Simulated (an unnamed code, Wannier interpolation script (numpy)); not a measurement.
# TaRu: Hall response at cheaper and tighter settings

Cheaper and tighter settings are run for TaRu. Which results move, and what do they cost?

Program: the unnamed code. Level of theory: PBE, plane waves, spinors with spin–orbit coupling; Wannier interpolation. Results are calculated unless marked as measured.

### 1. Set-up

It takes space group P4/mmm (No. 123, tetragonal). Conventional cell: a = 3.053 Å, b = 3.053 Å, c = 3.389 Å, α = 90.00°, β = 90.00°, γ = 90.00°. Nearest to Ta lie 8 Ru at 2.74 Å and 4 Ta at 3.05 Å. Nearest to Ru lie 8 Ta at 2.74 Å and 4 Ru at 3.05 Å. Farther neighbours are not listed.

The cell is taken from the Crystallography Open Database. 

### 2. Self-consistent run, the unnamed code

Without spin–orbit coupling the spin Hall conductivity of a non-magnetic crystal vanishes, so the run uses two-component states. It also sets the energy scale for the windows of the Wannier step. A path through the zone is solved too, as a test for the model.

Input file input.yaml:

```yaml
crystal:
  lattice:
    - [3.053, 0.0, 0.0]
    - [0.0, 3.053, 0.0]
    - [0.0, 0.0, 3.389]
  atoms:
    - { symbol: Ta, position: [0.5, 0.5, 0.5] }
    - { symbol: Ru, position: [0.0, 0.0, 0.0] }
kpoints:
  mp_grid: { grid: [6, 6, 5] }
  band_path:
    path:
      - [0.0, 0.0, 0.0]
      - [0.0, 0.5, 0.0]
      - [0.5, 0.5, 0.0]
      - [0.0, 0.0, 0.0]
      - [0.0, 0.0, 0.5]
      - [0.0, 0.5, 0.5]
    npoints: 15
scf:
  occupations: { method: fermi_dirac, width: 0.05 }
  n_extra_bands: 25
  max_iter: 120
hamiltonian:
  xc: pbe
magnetization:
  noncollinear: true
  spin_orbit: true
output:
  write_bands: true
  eigenvalues: true
checkpoint:
  write: ck
```

On the command line:

```bash
dft run input.yaml --threads 2 --pin off --max-ram 5120MiB --backend cpu --events-out ev --progress --plain --runs-dir out
```

Numbers of over 12 decimals in the logs are rounded to 6 here.

Output:

```text
scf.n_extra_bands = 25 over 29 filled bands (N_el = 29.0): the run solves 54 bands
Engine: dft, aarch64-unknown-linux-gnu
Pseudopotentials: kind: paw_fr
Pseudopotential: Ta, paw_fr, valence charge 13, recommended cutoff 420 eV (normal), Ta.paw#standard-fr
Pseudopotential: Ru, paw_fr, valence charge 16, recommended cutoff 420 eV (normal), Ru.paw#standard-fr
Functional definition: PBE
[...]
k-point 0: bands = [... 25 lower, 19.1279, 19.9150, 19.9150, 21.9143, 21.9143, 23.2576, 23.2576, 25.6878, ... 21 higher]
  k-point 1: bands = [... 25 lower, 19.2567, 20.1022, 20.1022, 21.0822, 21.0822, 23.0648, 23.0648, 24.0889, ... 21 higher]
  k-point 2: bands = [... 25 lower, 19.3709, 19.6415, 19.6415, 20.5085, 20.5085, 21.8476, 21.8476, 22.3730, ... 21 higher]
  k-point 29: bands = [... 25 lower, 19.2977, 19.4065, 19.4065, 21.4183, 21.4183, 21.7116, 21.7116, 25.1743, ... 21 higher]
[key lines of the parts left out:]
SCF converged after 8 iterations
Magnetization: |M| = 0.0000 μB,  M = (+0.0000, +0.0000, +0.0000) μB
Free energy (F): -15835.669290 eV
Fermi energy:    21.405742 eV
```

Wall time 13 s (2 threads of Arm Neoverse V1, shared host); peak memory 0.44 GiB; 26 s of CPU time.

Read from the output:

```
Fermi energy : 21.41 eV
```

The run, held to time reversal, converged; its Fermi energy lies at 21.41 eV on this program's zero.

### 3. The Wannier set

Hall sums need up to millions of k-points, far too many to solve directly. Wannier functions carry the Hamiltonian from a coarse mesh to any point. States in the frozen window are kept exactly on the mesh, and the wide outer window gives the s and p orbitals states to project on.

Trial orbitals: Ta 6s, Ta 6p, Ta 5d, Ru 5s, Ru 5p and Ru 4d (36 spinor functions). The windows are counted from the Fermi energy of the run before: outer to 39.5 eV above it, frozen to 2.0 eV.

input.yaml, the sections that differ from step 2:

```yaml
kpoints:
  mp_grid: { grid: [6, 6, 5] }
checkpoint:
  read: ck
output:
  wannier:
    kmesh: [4, 4, 3]
    projections:
      - { species: Ta, l: s, shell: 6 }
      - { species: Ta, l: p, shell: 6 }
      - { species: Ta, l: d, shell: 5 }
      - { species: Ru, l: s, shell: 5 }
      - { species: Ru, l: p, shell: 5 }
      - { species: Ru, l: d, shell: 4 }
    seedname: w
    disentanglement: { window: [12.65, 60.93], frozen_window: [12.65, 23.41] }
# crystal, scf, hamiltonian, magnetization: as in step 2
```

Output:

```text
Ta: the file doesn't list 6p, so it is added from the neutral free atom; the dataset's partial waves leave at most 8.4e-4 of an orbital's norm unspanned inside its sphere
Ru: the file doesn't list 5p, so it is added from the neutral free atom; the dataset's partial waves leave at most 2.3e-2 of an orbital's norm unspanned inside its sphere
[...]
Crystal: 2 atoms, lattice volume = 31.588 Å³
[...]
k-point 0: bands = [... 25 lower, 19.1279, 19.9150, 19.9150, 21.9143, 21.9143, 23.2576, 23.2576, 25.6878, ... 21 higher]
  k-point 1: bands = [... 25 lower, 19.2567, 20.1021, 20.1021, 21.0822, 21.0822, 23.0648, 23.0648, 24.0889, ... 21 higher]
  k-point 2: bands = [... 25 lower, 19.3709, 19.6415, 19.6415, 20.5084, 20.5084, 21.8476, 21.8476, 22.3731, ... 21 higher]
  k-point 29: bands = [... 25 lower, 19.2977, 19.4065, 19.4065, 21.4183, 21.4183, 21.7115, 21.7115, 25.1744, ... 21 higher]
[key lines of the parts left out:]
SCF converged after 3 iterations
Magnetization: |M| = 0.0000 μB,  M = (+0.0000, +0.0000, +0.0000) μB
Free energy (F): -15835.669290 eV
Fermi energy:    21.405741 eV
```

It took 30 s on 2 threads; peak memory 0.57 GiB; 56 s of CPU time.

The run wrote the overlaps, projections and energies for the next step.

### 4. Berry-phase sums

The spin Berry curvature peaks sharply where spin–orbit coupling splits states near the Fermi energy, so the sum is repeated on finer meshes, and a temperature smooths the occupation step.

A script picks the subspace from the projections, lowers the spread by a short descent, and takes spin and orbital operators from the orthonormalised projections. Pairs of states closer than 0.02 eV are damped in the spin and orbital sums (the key broadening serves the optics alone). Meshes are rounded to multiples of the Wannier mesh, and the results are averaged over the point group, which imposes its zeros and equalities. The tops of the windows are set anew from the energies on the Wannier mesh. The key l_leaves_out drops the listed p shells from the orbital operator. 

Input file berry.in:

```
seed = w
model = projections
fermi_energy = 21.40574
temperature = 100
threads = 2
electrons = 13
meshes = 16 16 12  36 36 27  56 56 42
reduce_mesh = true
outer_window = 12.65 60.41
frozen_window = 12.65 23.41
subspace_iterations = 15
spread_steps = 150
start = atomic
l_leaves_out = 2 5  # p shells of the metals
broadening = 0.1
bands_file = bands.tsv
path = 0 0 0  0 0.5 0  0.5 0.5 0  0 0 0  0 0 0.5  0 0.5 0.5
check_window = 1.5
```

On the command line:

```bash
python berry.py berry.in
```

Output:

```text
Wannier interpolation of Berry-phase quantities

 bands 88, functions 36, k-points 48 (4 4 3), neighbours 6
 states in the outer window: 62 to 70; frozen: 16 to 20
 subspace: Omega_I = 31.4997 A^2 after 15 iterations; least singular value of the projections 4.28e-02; spread descent 118 steps; share on the trial orbitals 0.9858
 total spread 38.0466 A^2
   n      centre (A)                     spread (A^2)
   1    1.5263    2.3770    1.6945     1.2266
   2    2.3769    1.5261    1.6945     1.2266
   3    1.5265    1.5265    2.6026     1.1404
   4    1.5265    1.5265    0.7864     1.1404
   5    2.3770    1.5266    1.6945     1.2266
   6    0.6761    1.5266    1.6945     1.2266
[...]
sums are averaged over 32 operations of the point group (16 with time reversal)
 Fermi level of the model for 13 electrons at 100 K: 21.4735 eV (+68 meV from the typed one)

 bands on the path within 1.5 eV of the Fermi level: miss against the run's own, r.m.s. 74.3 meV, largest 441 meV (802 levels)
 model ready after 13 s

 anomalous Hall conductivity at the Fermi level (S/cm)
   mesh            T = 0: yz          zx          xy    |  T: yz          zx          xy       seconds   points summed
   16   16   12          0.0         0.0         0.0  |         0.0         0.0         0.0       5.0      3072
   36   36   27          0.0         0.0         0.0  |         0.0         0.0         0.0       6.0      3600
   56   56   42          0.0         0.0         0.0  |         0.0         0.0         0.0      22.4     13824
 mesh 16 16 12: spin Hall z:xy x:yz y:zx     184.3     156.6      52.7; orbital    3272.1    2415.3    3131.8; Nernst   0.000   0.000   0.000
 mesh 36 36 27: spin Hall z:xy x:yz y:zx     133.7     173.3      46.1; orbital    3285.5    2303.8    3039.1; Nernst   0.000   0.000   0.000
 mesh 56 56 42: spin Hall z:xy x:yz y:zx     123.9     179.5      55.4; orbital    3302.0    2347.6    3040.4; Nernst   0.000   0.000   0.000
 largest part removed by the averaging on the shifted mesh 16 16 12 (noise of model and mesh): ahc 3, shc 18, ohc 180

 at the Fermi level, T = 100 K: states below 13.012, density of states 2.026 /eV a cell
[...]
plasma energies xx yy zz (eV):    6.645    6.645    7.356
[...]
spin Hall conductivity ((hbar/e) S/cm); rows current, columns field
   x         0.0        0.0        0.0
             0.0        0.0      179.5
             0.0      -55.4        0.0
   y         0.0        0.0     -179.5
             0.0        0.0        0.0
            55.4        0.0        0.0
   z         0.0      123.9        0.0
          -123.9        0.0        0.0
             0.0        0.0        0.0
 orbital (atom-centred) Hall conductivity ((hbar/e) S/cm); rows current, columns field
   x         0.0        0.0        0.0
             0.0        0.0     2347.6
             0.0    -3040.4        0.0
   y         0.0        0.0    -2347.6
             0.0        0.0        0.0
          3040.4        0.0        0.0
   z         0.0     3302.0        0.0
         -3302.0        0.0        0.0
             0.0        0.0        0.0
[...]
done after 47 s
```

Wall time 47 s (2 threads); peak memory 0.34 GiB.

The model misses the run's bands near the Fermi energy by more than 50 meV r.m.s. or 400 meV, so its sums are not taken as properties.

This step gave:

- least singular value of the projections: 0.04276
- miss along the path near the Fermi energy, r.m.s.: 0.07432 eV
- miss along the path near the Fermi energy, largest: 0.4409 eV

### 5. SCF on spinors, the unnamed code

The chain is run anew with the self-consistent mesh, the Wannier mesh and the top of the frozen window raised together, so their effects aren't told apart.

input.yaml, the sections that differ from step 3:

```yaml
kpoints:
  mp_grid: { grid: [7, 7, 6] }
  band_path:
    path:
      - [0.0, 0.0, 0.0]
      - [0.0, 0.5, 0.0]
      - [0.5, 0.5, 0.0]
      - [0.0, 0.0, 0.0]
      - [0.0, 0.0, 0.5]
      - [0.0, 0.5, 0.5]
    npoints: 15
output:
  write_bands: true
  eigenvalues: true
checkpoint:
  write: ck
# crystal, scf, hamiltonian, magnetization: as in step 3
```

On the command line:

```bash
dft run input.yaml --threads 2 --pin off --max-ram 5120MiB --backend cpu --events-out ev --progress --plain --runs-dir out
```

Output:

```text
[...]
Crystal: 2 atoms, lattice volume = 31.588 Å³
Basis set: ecut = 420 eV, 643 PW (Γ)
Bands: 54, of which v1, the nominal top of the filled ones, is band 29 counted from 1 (28 counted from 0)
Symmetry: 16 space group operations + 16 with time reversal
[...]
k-points: 40 of 294
Projection manifold: j_resolved (fully-relativistic pseudo-atomic orbitals)
[...]
k-point 0: bands = [... 25 lower, 19.1350, 19.9470, 19.9470, 21.9326, 21.9326, 23.2532, 23.2532, 25.6909, ... 21 higher]
  k-point 1: bands = [... 25 lower, 19.2242, 20.0824, 20.0824, 21.3312, 21.3312, 23.1397, 23.1397, 24.4588, ... 21 higher]
  k-point 2: bands = [... 25 lower, 19.4778, 19.9544, 19.9544, 20.4479, 20.4479, 22.3250, 22.3250, 22.8042, ... 21 higher]
  k-point 39: bands = [... 25 lower, 18.7668, 18.8255, 18.8255, 21.0365, 21.0365, 21.8968, 21.8968, 25.1632, ... 21 higher]
[key lines of the parts left out:]
SCF converged after 8 iterations
Magnetization: |M| = 0.0000 μB,  M = (+0.0000, +0.0000, +0.0000) μB
Free energy (F): -15835.737563 eV
Fermi energy:    21.517483 eV
```

The job ended after 15 s (2 threads; peak memory 0.46 GiB).

Numbers from this step:

| Quantity | Value |
| --- | --- |
| Fermi energy | 21.52 eV |

The run, held to time reversal, converged; its Fermi energy lies at 21.52 eV on this program's zero.

Against the run before, the free energy moves by -34 meV an atom.

### 6. The Wannier set

The Wannier step is made anew for this run.

Trial orbitals: Ta 6s, Ta 6p, Ta 5d, Ru 5s, Ru 5p and Ru 4d (36 spinor functions). The windows are counted from the Fermi energy of the run before: outer to 39.5 eV above it, frozen to 3.0 eV.

input.yaml, the sections that differ from step 5:

```yaml
kpoints:
  mp_grid: { grid: [7, 7, 6] }
checkpoint:
  read: ck
output:
  wannier:
    kmesh: [5, 5, 4]
    projections:
      - { species: Ta, l: s, shell: 6 }
      - { species: Ta, l: p, shell: 6 }
      - { species: Ta, l: d, shell: 5 }
      - { species: Ru, l: s, shell: 5 }
      - { species: Ru, l: p, shell: 5 }
      - { species: Ru, l: d, shell: 4 }
    seedname: w
    disentanglement:
      window: [12.65, 61.04]
      frozen_window: [12.65, 24.52]
      conv_tol: 1.0e-07
      mix: 1.0
    minimise: true
    conv_tol: 1.0e-05
    max_iter: 1500
    write_tb: true
# crystal, scf, hamiltonian, magnetization: as in step 5
```

Output:

```text
[...]
Crystal: 2 atoms, lattice volume = 31.588 Å³
Basis set: ecut = 420 eV, 643 PW (Γ)
Bands: 54, of which v1, the nominal top of the filled ones, is band 29 counted from 1 (28 counted from 0)
Symmetry: 16 space group operations + 16 with time reversal
[...]
k-points: 40 of 294
Projection manifold: j_resolved (fully-relativistic pseudo-atomic orbitals)
[...]
WARN: <dir> 148 periodic images of 148 elements of H(R) lie 4.88e-4 to 1.95e-3 Å beyond their element's nearest image, near the 9.77e-4 Å window within which an element is shared among its images; whether they share it moves the interpolated H(k) by 2.7e-2 eV (Frobenius norm, root mean square over the Brillouin zone); at the model's own mesh points H(k) does not change
[key lines of the parts left out:]
SCF converged after 3 iterations
Magnetization: |M| = 0.0000 μB,  M = (+0.0000, +0.0000, +0.0000) μB
Free energy (F): -15835.737563 eV
Fermi energy:    21.517477 eV
```

Run time: 56 s. Hardware: 2 threads; peak memory 0.83 GiB.

Numbers from this step:

```
gauge-invariant spread                         : 32.78 Å²
total spread                                   : 39.47 Å²
line searches of the spread                    : 32
subspace iterations                            : 114
mean miss of frozen states between mesh points : 0.003535 eV
```

The run warns that some states missed the solver's threshold; the test on the path below shows whether that reached the model.

### 7. Sums over the zone

The script again builds its own model from the overlaps and sums it.

Input file berry.in:

```
seed = w
model = projections
fermi_energy = 21.51748
temperature = 100
threads = 2
electrons = 13
meshes = 15 15 12  35 35 28  55 55 44
reduce_mesh = true
outer_window = 12.65 59.92
frozen_window = 12.65 24.52
subspace_iterations = 15
spread_steps = 150
start = atomic
l_leaves_out = 2 5  # p shells of the metals
broadening = 0.1
bands_file = bands.tsv
path = 0 0 0  0 0.5 0  0.5 0.5 0  0 0 0  0 0 0.5  0 0.5 0.5
check_window = 1.5
```

On the command line:

```bash
python berry.py berry.in
```

Output:

```text
Wannier interpolation of Berry-phase quantities

 bands 88, functions 36, k-points 100 (5 5 4), neighbours 6
 states in the outer window: 62 to 70; frozen: 16 to 22
 subspace: Omega_I = 33.3428 A^2 after 15 iterations; least singular value of the projections 4.28e-02; spread descent 150 steps; share on the trial orbitals 0.9881
 total spread 40.5108 A^2
   n      centre (A)                     spread (A^2)
   1    2.3700    1.5260    1.6945     1.3191
   2    1.5250    2.3698    1.6945     1.3191
   3    1.5265    1.5266    0.8004     1.2337
   4    1.5265    1.5264    2.5886     1.2338
   5    0.6831    1.5272    1.6945     1.3189
   6    2.3697    1.5282    1.6945     1.3191
[...]
sums are averaged over 32 operations of the point group (16 with time reversal)
 Fermi level of the model for 13 electrons at 100 K: 21.4710 eV (-46 meV from the typed one)

 bands on the path within 1.5 eV of the Fermi level: miss against the run's own, r.m.s. 21.1 meV, largest 110 meV (792 levels)
 model ready after 27 s

 anomalous Hall conductivity at the Fermi level (S/cm)
   mesh            T = 0: yz          zx          xy    |  T: yz          zx          xy       seconds   points summed
   15   15   12          0.0         0.0         0.0  |         0.0         0.0         0.0       4.2      2700
   35   35   28          0.0         0.0         0.0  |         0.0         0.0         0.0       6.2      4000
   55   55   44          0.0         0.0         0.0  |         0.0         0.0         0.0      18.5     12600
 mesh 15 15 12: spin Hall z:xy x:yz y:zx     102.4     185.0       6.9; orbital    3416.7    2178.1    3005.6; Nernst   0.000   0.000   0.000
 mesh 35 35 28: spin Hall z:xy x:yz y:zx      26.2     170.4      39.4; orbital    3473.8    2230.8    2756.9; Nernst   0.000   0.000   0.000
 mesh 55 55 44: spin Hall z:xy x:yz y:zx      28.6     196.1      45.8; orbital    3472.3    2205.5    2797.2; Nernst   0.000   0.000   0.000
 largest part removed by the averaging on the shifted mesh 15 15 12 (noise of model and mesh): ahc 5, shc 32, ohc 47

 at the Fermi level, T = 100 K: states below 12.995, density of states 1.903 /eV a cell
[...]
plasma energies xx yy zz (eV):    6.713    6.713    6.901
[...]
spin Hall conductivity ((hbar/e) S/cm); rows current, columns field
   x         0.0        0.0        0.0
             0.0        0.0      196.1
             0.0      -45.8        0.0
   y         0.0        0.0     -196.1
             0.0        0.0        0.0
            45.8        0.0        0.0
   z         0.0       28.6        0.0
           -28.6        0.0        0.0
             0.0        0.0        0.0
 orbital (atom-centred) Hall conductivity ((hbar/e) S/cm); rows current, columns field
   x         0.0        0.0        0.0
             0.0        0.0     2205.5
             0.0    -2797.2        0.0
   y         0.0        0.0    -2205.5
             0.0        0.0        0.0
          2797.2        0.0        0.0
   z         0.0     3472.3        0.0
         -3472.3        0.0        0.0
             0.0        0.0        0.0
[...]
done after 56 s
```

It took 56 s on 2 threads; peak memory 0.46 GiB.

Counting electrons on the dense mesh moves the Fermi energy by -46 meV from the typed one; the mesh and smearing of the self-consistent run and the miss of the model all enter. All sums of the script use the moved value.

The model follows the run's bands within 1.5 eV of the Fermi energy to 21 meV r.m.s. and 110 meV at worst, inside the 50 and 400 meV that were set as limits.

On the meshes from coarse to fine the spin Hall component z:xy at 100 K reads 102, 26 and 29 (hbar/e) S/cm. The value is small, and the last step changes it by about 2.

### 8. SCF on spinors, the unnamed code

The chain is run anew with the self-consistent mesh, the Wannier mesh and the top of the frozen window raised together, so their effects aren't told apart.

input.yaml, the sections that differ from step 6:

```yaml
kpoints:
  mp_grid: { grid: [9, 9, 8] }
  band_path:
    path:
      - [0.0, 0.0, 0.0]
      - [0.0, 0.5, 0.0]
      - [0.5, 0.5, 0.0]
      - [0.0, 0.0, 0.0]
      - [0.0, 0.0, 0.5]
      - [0.0, 0.5, 0.5]
    npoints: 15
output:
  write_bands: true
  eigenvalues: true
checkpoint:
  write: ck
# crystal, scf, hamiltonian, magnetization: as in step 6
```

On the command line:

```bash
dft run input.yaml --threads 2 --pin off --max-ram 5120MiB --backend cpu --events-out ev --progress --plain --runs-dir out
```

Output:

```text
[...]
Crystal: 2 atoms, lattice volume = 31.588 Å³
Basis set: ecut = 420 eV, 643 PW (Γ)
Bands: 54, of which v1, the nominal top of the filled ones, is band 29 counted from 1 (28 counted from 0)
Symmetry: 16 space group operations + 16 with time reversal
[...]
k-points: 75 of 648
Projection manifold: j_resolved (fully-relativistic pseudo-atomic orbitals)
[...]
k-point 0: bands = [... 25 lower, 19.1393, 19.9380, 19.9380, 21.9279, 21.9279, 23.2545, 23.2545, 25.6867, ... 21 higher]
  k-point 1: bands = [... 25 lower, 19.1894, 20.0162, 20.0162, 21.5769, 21.5769, 23.2030, 23.2030, 24.9119, ... 21 higher]
  k-point 2: bands = [... 25 lower, 19.3422, 20.2079, 20.2079, 20.7134, 20.7134, 22.8742, 22.8742, 23.5478, ... 21 higher]
  k-point 74: bands = [... 25 lower, 18.8100, 18.8471, 18.8471, 21.0716, 21.0716, 21.8378, 21.8378, 25.1968, ... 21 higher]
[key lines of the parts left out:]
SCF converged after 8 iterations
Magnetization: |M| = 0.0000 μB,  M = (+0.0000, +0.0000, +0.0000) μB
Free energy (F): -15835.714842 eV
Fermi energy:    21.491597 eV
```

It took 19 s on 2 threads; peak memory 0.53 GiB; 38 s of CPU time.

This step gave:

* Fermi energy: 21.49 eV

The run, held to time reversal, converged; its Fermi energy lies at 21.49 eV on this program's zero.

Against the run before, the free energy moves by 11 meV an atom.

[end of part 1 of 2]

[Logs and program files are shortened in this print: banners, set-up blocks, solver, clock and traceback lines can be left out without a mark of their own.]

[Logs are printed without paths, hosts, clocks, repeated set-up lines and the standing remarks that a program may print on its own settings, such as how far it seeks lower states.]

[Hosts, paths, dates, database ids (printed as entryN), source tags and the programs' standing remarks are cut or masked in the printed files.]

[Where a cell is said to come from a database of computed structures, the database is the Materials Project.]

[Lattice constants of own cells that a recipe calls measured were typed without a cited source.]
